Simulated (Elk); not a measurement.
**Second-order optical response of AgI (Iodargyrite)**

Wanted: χ(2) of AgI (Iodargyrite) below and across the gap. The cell comes from an older database entry, whose edges can differ from later determinations, mostly by under a per cent.

Calculated with Elk 11.2.3 (patched build); DFT, PBE, all-electron APW+lo, Dirac cores, scalar-relativistic bands, independent-particle optical response without local fields.

The database entry behind the starting cell is an old determination (1935), so it need not match the best structure at ambient conditions.

**1. The structure**

Symmetry: P6_3mc, No. 186, hexagonal system. Conventional cell: a = 4.590 Å, b = 4.590 Å, c = 7.520 Å, α = 90.00°, β = 90.00°, γ = 120.00°. Nearest to I lie 4 Ag at 2.78 to 2.82 Å. Nearest to Ag lie 4 I at 2.78 to 2.82 Å. Farther neighbours and most contacts between anions are not listed.

**2. Ground state**

First the ground state: is it a metal or has it a gap?

This step: DFT, PBE, all-electron APW+lo, Dirac cores, scalar-relativistic bands, ground state (Elk 11.2.3 (patched build)).

Input file elk.in:

```
tasks
  0
  120

xctype
  20

nempty
  14

lorbcnd
  .true.

rgkmax
  7.0

swidth
  0.0018375

maxscl
  100

epsengy
  1e-05

sppath
  './'

avec
  8.673842912064 0.000000000000 0.000000000000
  -4.336921456032 7.511768310283 0.000000000000
  0.000000000000 0.000000000000 14.210740457186

atoms
  2
  'I.in'
  2
  0.333333333333 0.666666666667 0.500000000000   0.000 0.000 0.000
  0.666666666667 0.333333333333 0.000000000000   0.000 0.000 0.000
  'Ag.in'
  2
  0.333333333333 0.666666666667 0.130000000000   0.000 0.000 0.000
  0.666666666667 0.333333333333 0.630000000000   0.000 0.000 0.000

ngridk
  8 8 4
```

Started as:

```console
$ OMP_NUM_THREADS=4 elk
```

Numbers of over 12 decimals in the logs are rounded to 6 here.

The program printed:

```text
┌─────────────────────────┐
│ Elk code version 11.2.3 │
└─────────────────────────┘

All units are atomic (Hartree, Bohr, etc.)

┌─────────────────────────────────────────────────┐
│ Ground-state run starting from atomic densities │
└─────────────────────────────────────────────────┘

Lattice vectors :
   8.673842912       0.000000000       0.000000000
  -4.336921456       7.511768310       0.000000000
   0.000000000       0.000000000       14.21074046

Reciprocal lattice vectors :
  0.7243831103      0.4182227837      -0.000000000
[...]
muffin-tins (core leakage)
  species : 1 (I)
[...]
species : 2 (Ag)
   atom 1                    :    45.89572111     ( -0.3322612194E-06)
   atom 2                    :    45.89572111     ( -0.3322612194E-06)
 total in muffin-tins        :    193.7031213
 total calculated charge     :    199.9988647
 total charge                :    200.0000000
 error                       :   0.1135274230E-02

┌──────────────────────────────┐
│ Self-consistent loop stopped │
└──────────────────────────────┘

Warning : core states of species 1 leak from the muffin-tin :   0.1998052998E-03

Wrote STATE.OUT
[key lines of the parts left out:]
total energy                :     -24872.752890242
```

Wall time 53 s (4 threads of Arm Neoverse V2, shared host); peak memory 0.26 GiB.

This step gave:

```
total energy           : -24873 Ha
Fermi energy           : 3.007 eV
DOS at the Fermi level : 9.81e-7 states/eV/cell
gap on the k-mesh      : 1.341 eV
direct gap on the mesh : 1.341 eV
```

There is a gap, 1.34 eV on this mesh (points off the mesh can give less).

**3. Independent particles**

The spectrum is a sum over vertical transitions between filled and empty bands at the fixed density, so many empty bands are needed.

This step: DFT, PBE, all-electron APW+lo, Dirac cores, scalar-relativistic bands, independent-particle optical response without local fields (Elk 11.2.3 (patched build)).

Edit elk.in of step 2 so:

```diff
@@ -1,4 +1,7 @@
 tasks
-  0
-  120
+  121
+
+optcomp
+  1 1
+  3 3
 
@@ -17,9 +20,7 @@
 swidth
-  0.0018375
+  0.0055124
 
-maxscl
-  100
-
-epsengy
-  1e-05
+wplot
+  400 100 0
+  0.0 0.80849
```

Started as:

```console
$ OMP_NUM_THREADS=4 elk
```

The program printed:

```text
┌─────────────────────────────────┐
│ Elk code version 11.2.3 started │
└─────────────────────────────────┘

Info(readinput): the functional depends on the density's gradient
 muffin-tin radial points multiplied by    2.00000
 (not where nrmtscf is given)

┌────────────────────┐
│ Current task : 121 │
└────────────────────┘

Info(findsymcrys): atomic basis shift (lattice) :
  0.6666666667      0.3333333333      0.5000000000
See GEOMETRY.OUT for new atomic positions

Info(dielectric):
 dielectric tensor written to EPSILON_ij.OUT
 optical conductivity written to SIGMA_ij.OUT
 for components
  i = 1, j = 1
  i = 3, j = 3

┌──────────────────┐
│ Elk code stopped │
└──────────────────┘
```

Wall time 3.4 s (4 threads); peak memory 0.06 GiB; 14 s of CPU time.

This step gave:

| Item | Value |
| --- | --- |
| electronic dielectric constant ε∞, mean over x, y and z (by symmetry where fewer were run) | 5.617 |
| main peak of Im epsilon, first axis | 6.097 eV |

The Im ε has structure finer than the step of the table below, so its rows give means over 0.5 eV, whole bins alone (the curve runs from 0 to 21.9 eV). Peaks (eV: height): E ∥ x 6.11: 8.42, 7.04: 7.70; E ∥ z 2.09: 2.24, 4.02: 5.87, 4.68: 6.03, 6.16: 9.12, 6.93: 7.45.

Values under the direct gap are tails of Lorentzian lines. The Im ε by photon energy; means over each step:

| photon energy (eV) | E ∥ x | E ∥ z |
| --- | --- | --- |
| 0.5 | 0.0548 | 0.0578 |
| 1.0 | 0.268 | 0.256 |
| 1.5 | 0.637 | 0.753 |
| 2.0 | 1.11 | 1.49 |
| 2.5 | 1.28 | 0.966 |
| 3.0 | 1.77 | 1.94 |
| 3.5 | 2.81 | 2.71 |
| 4.0 | 3.95 | 4.64 |
| 4.5 | 4.17 | 4.94 |
| 5.0 | 4.45 | 4.98 |
| 5.5 | 4.95 | 4.49 |
| 6.0 | 7.57 | 7.71 |
| 6.5 | 6.92 | 6.44 |
| 7.0 | 7.31 | 7.14 |
| 7.5 | 5.90 | 6.17 |
| 8.0 | 4.30 | 4.20 |
| 8.5 | 2.92 | 3.11 |
| 9.0 | 2.82 | 3.10 |
| 9.5 | 2.17 | 2.28 |
| 10.0 | 1.89 | 1.81 |
| 10.5 | 1.70 | 1.65 |
| 11.0 | 1.44 | 1.24 |
| 11.5 | 1.26 | 1.14 |
| 12.0 | 0.987 | 1.01 |
| 12.5 | 1.00 | 0.986 |
| 13.0 | 0.969 | 0.908 |
| 13.5 | 0.844 | 0.806 |
| 14.0 | 0.886 | 0.971 |
| 14.5 | 0.921 | 0.997 |
| 15.0 | 0.947 | 1.01 |
| 15.5 | 0.923 | 0.839 |
| 16.0 | 0.868 | 0.831 |
| 16.5 | 0.739 | 0.704 |
| 17.0 | 0.679 | 0.629 |
| 17.5 | 0.567 | 0.567 |
| 18.0 | 0.530 | 0.500 |
| 18.5 | 0.498 | 0.516 |
| 19.0 | 0.480 | 0.515 |
| 19.5 | 0.451 | 0.445 |
| 20.0 | 0.471 | 0.420 |
| 20.5 | 0.452 | 0.394 |
| 21.0 | 0.378 | 0.391 |
| 21.5 | 0.340 | 0.329 |

**4. Second-harmonic generation**

The second-order response, which needs sums over three bands.

This step: DFT, PBE, all-electron APW+lo, Dirac cores, scalar-relativistic bands, independent-particle second-harmonic generation (Elk 11.2.3 (patched build)).

Edit elk.in of step 3 so:

```diff
@@ -1,7 +1,8 @@
 tasks
-  121
+  125
 
 optcomp
-  1 1
-  3 3
+  1 1 3
+  3 1 1
+  3 3 3
 
@@ -20,7 +21,7 @@
 swidth
-  0.0055124
+  0.0018375
 
 wplot
-  400 100 0
-  0.0 0.80849
+  240 100 0
+  0.0 0.2205
```

Started as:

```console
$ OMP_NUM_THREADS=4 elk
```

The program printed:

```text
┌─────────────────────────────────┐
│ Elk code version 11.2.3 started │
└─────────────────────────────────┘

Info(readinput): the functional depends on the density's gradient
 muffin-tin radial points multiplied by    2.00000
 (not where nrmtscf is given)

Info(elk): several copies of Elk may be running in this path
(this could be intentional, or result from a previous crash,
 or arise from an incorrect MPI compilation)

┌────────────────────┐
│ Current task : 125 │
└────────────────────┘

Info(findsymcrys): atomic basis shift (lattice) :
  0.6666666667      0.3333333333      0.5000000000
See GEOMETRY.OUT for new atomic positions

Info(nonlinopt):
 Following the convention in Phys. Rev. B 48, 11705 (1993) and
 Phys. Rev. B 53, 10751 (1996), the second-order response
 functions χ_II(-2ω;ω,ω), η_II(-2ω;ω,ω) and i/2ω σ_II(-2ω;ω,ω)
 were written to the files CHI_II_2WWW_abc.OUT,
 ETA_II_2WWW_abc.OUT and SIGMA_II_2WWW_abc.OUT, respectively

 The total second-order response function χ(-2ω;ω,ω) was
 written to the file CHI_2WWW_abc.OUT

 This was done for Cartesian components :
  a = 1, b = 1, c = 3
  a = 3, b = 1, c = 1
  a = 3, b = 3, c = 3

┌──────────────────┐
│ Elk code stopped │
└──────────────────┘
```

The job ended after 6.3 s (4 threads; peak memory 0.06 GiB).

This step gave:

- largest chi(2) component at low energy: 12.12 pm/V
- largest chi(2) at a resonance: 923.8 pm/V

Table of |χ(2)(−2ω;ω,ω)| by pump photon energy:

| pump photon energy (eV) | xxz (pm/V) | zxx (pm/V) | zzz (pm/V) |
| --- | --- | --- | --- |
| 0.2 | 12.4 | 9.23 | 7.67 |
| 0.4 | 13.8 | 9.52 | 5.07 |
| 0.6 | 18.5 | 9.49 | 13.5 |
| 0.8 | 13.3 | 14.8 | 26.5 |
| 1.0 | 25.2 | 17.8 | 57.2 |
| 1.2 | 15.7 | 32.0 | 62.1 |
| 1.4 | 22.1 | 29.6 | 60.7 |
| 1.6 | 24.9 | 44.2 | 110 |
| 1.8 | 32.8 | 30.3 | 92.7 |
| 2.0 | 29.5 | 39.3 | 165 |
| 2.2 | 33.3 | 97.7 | 111 |
| 2.4 | 51.9 | 15.6 | 257 |
| 2.6 | 32.3 | 86.0 | 234 |
| 2.8 | 105 | 240 | 267 |
| 3.0 | 151 | 90.9 | 215 |
| 3.2 | 113 | 60.9 | 312 |
| 3.4 | 42.4 | 199 | 334 |
| 3.6 | 78.7 | 183 | 161 |
| 3.8 | 185 | 208 | 382 |
| 4.0 | 81.7 | 118 | 813 |
| 4.2 | 130 | 83.5 | 139 |
| 4.4 | 69.8 | 119 | 79.3 |
| 4.6 | 22.7 | 55.9 | 189 |
| 4.8 | 18.8 | 16.6 | 85.0 |
| 5.0 | 74.4 | 46.2 | 38.2 |
| 5.2 | 4.14 | 119 | 30.5 |
| 5.4 | 13.6 | 37.9 | 42.9 |
| 5.6 | 11.0 | 24.1 | 33.5 |
| 5.8 | 12.4 | 11.3 | 87.4 |

**5. Outcome**

| Property | Result |
| --- | --- |
| electronic dielectric constant ε∞, mean over x, y and z (by symmetry where fewer were run) (independent particles) | 5.62 |
| main peak of Im epsilon, first axis | 6.10 eV |
| largest chi(2) component at low energy (second-harmonic generation, xxz) | 12.1 pm/V |

The largest component at low energy is 12.1 pm/V; the highest resonance of the components run reaches 924 pm/V on the program's fine grid, a height that hangs on mesh and broadening. Excitons and phonon-assisted transitions are missing, and so are local fields; PBE gaps are as a rule too small, which pulls the onset down and ε∞ up. Spin-orbit coupling is left out although heavy atoms are present. The sum runs over mesh points, so small or evenly spaced maxima can still be ripples of the mesh. The mesh misses the corner K of the hexagonal zone, so gaps read from it can be too wide where band edges lie there. These are independent-particle sums without local fields or excitons, and a gap that is too small makes χ(2) too large. Second-order sums converge slowly in k, and this mesh is coarse, so single components can be off by a large factor. Besides steps told in other documents, this task had 3 steps that ran out of time; those not told in a step above aren't shown.

[Machine, clock and banner lines and Python warnings are left out of the logs.]

[Logs are printed without paths, hosts, clocks, repeated set-up lines and the standing remarks that a program may print on its own settings, such as how far it seeks lower states.]

[Hosts, paths, dates, database ids (printed as entryN), source tags and the programs' standing remarks are cut or masked in the printed files.]
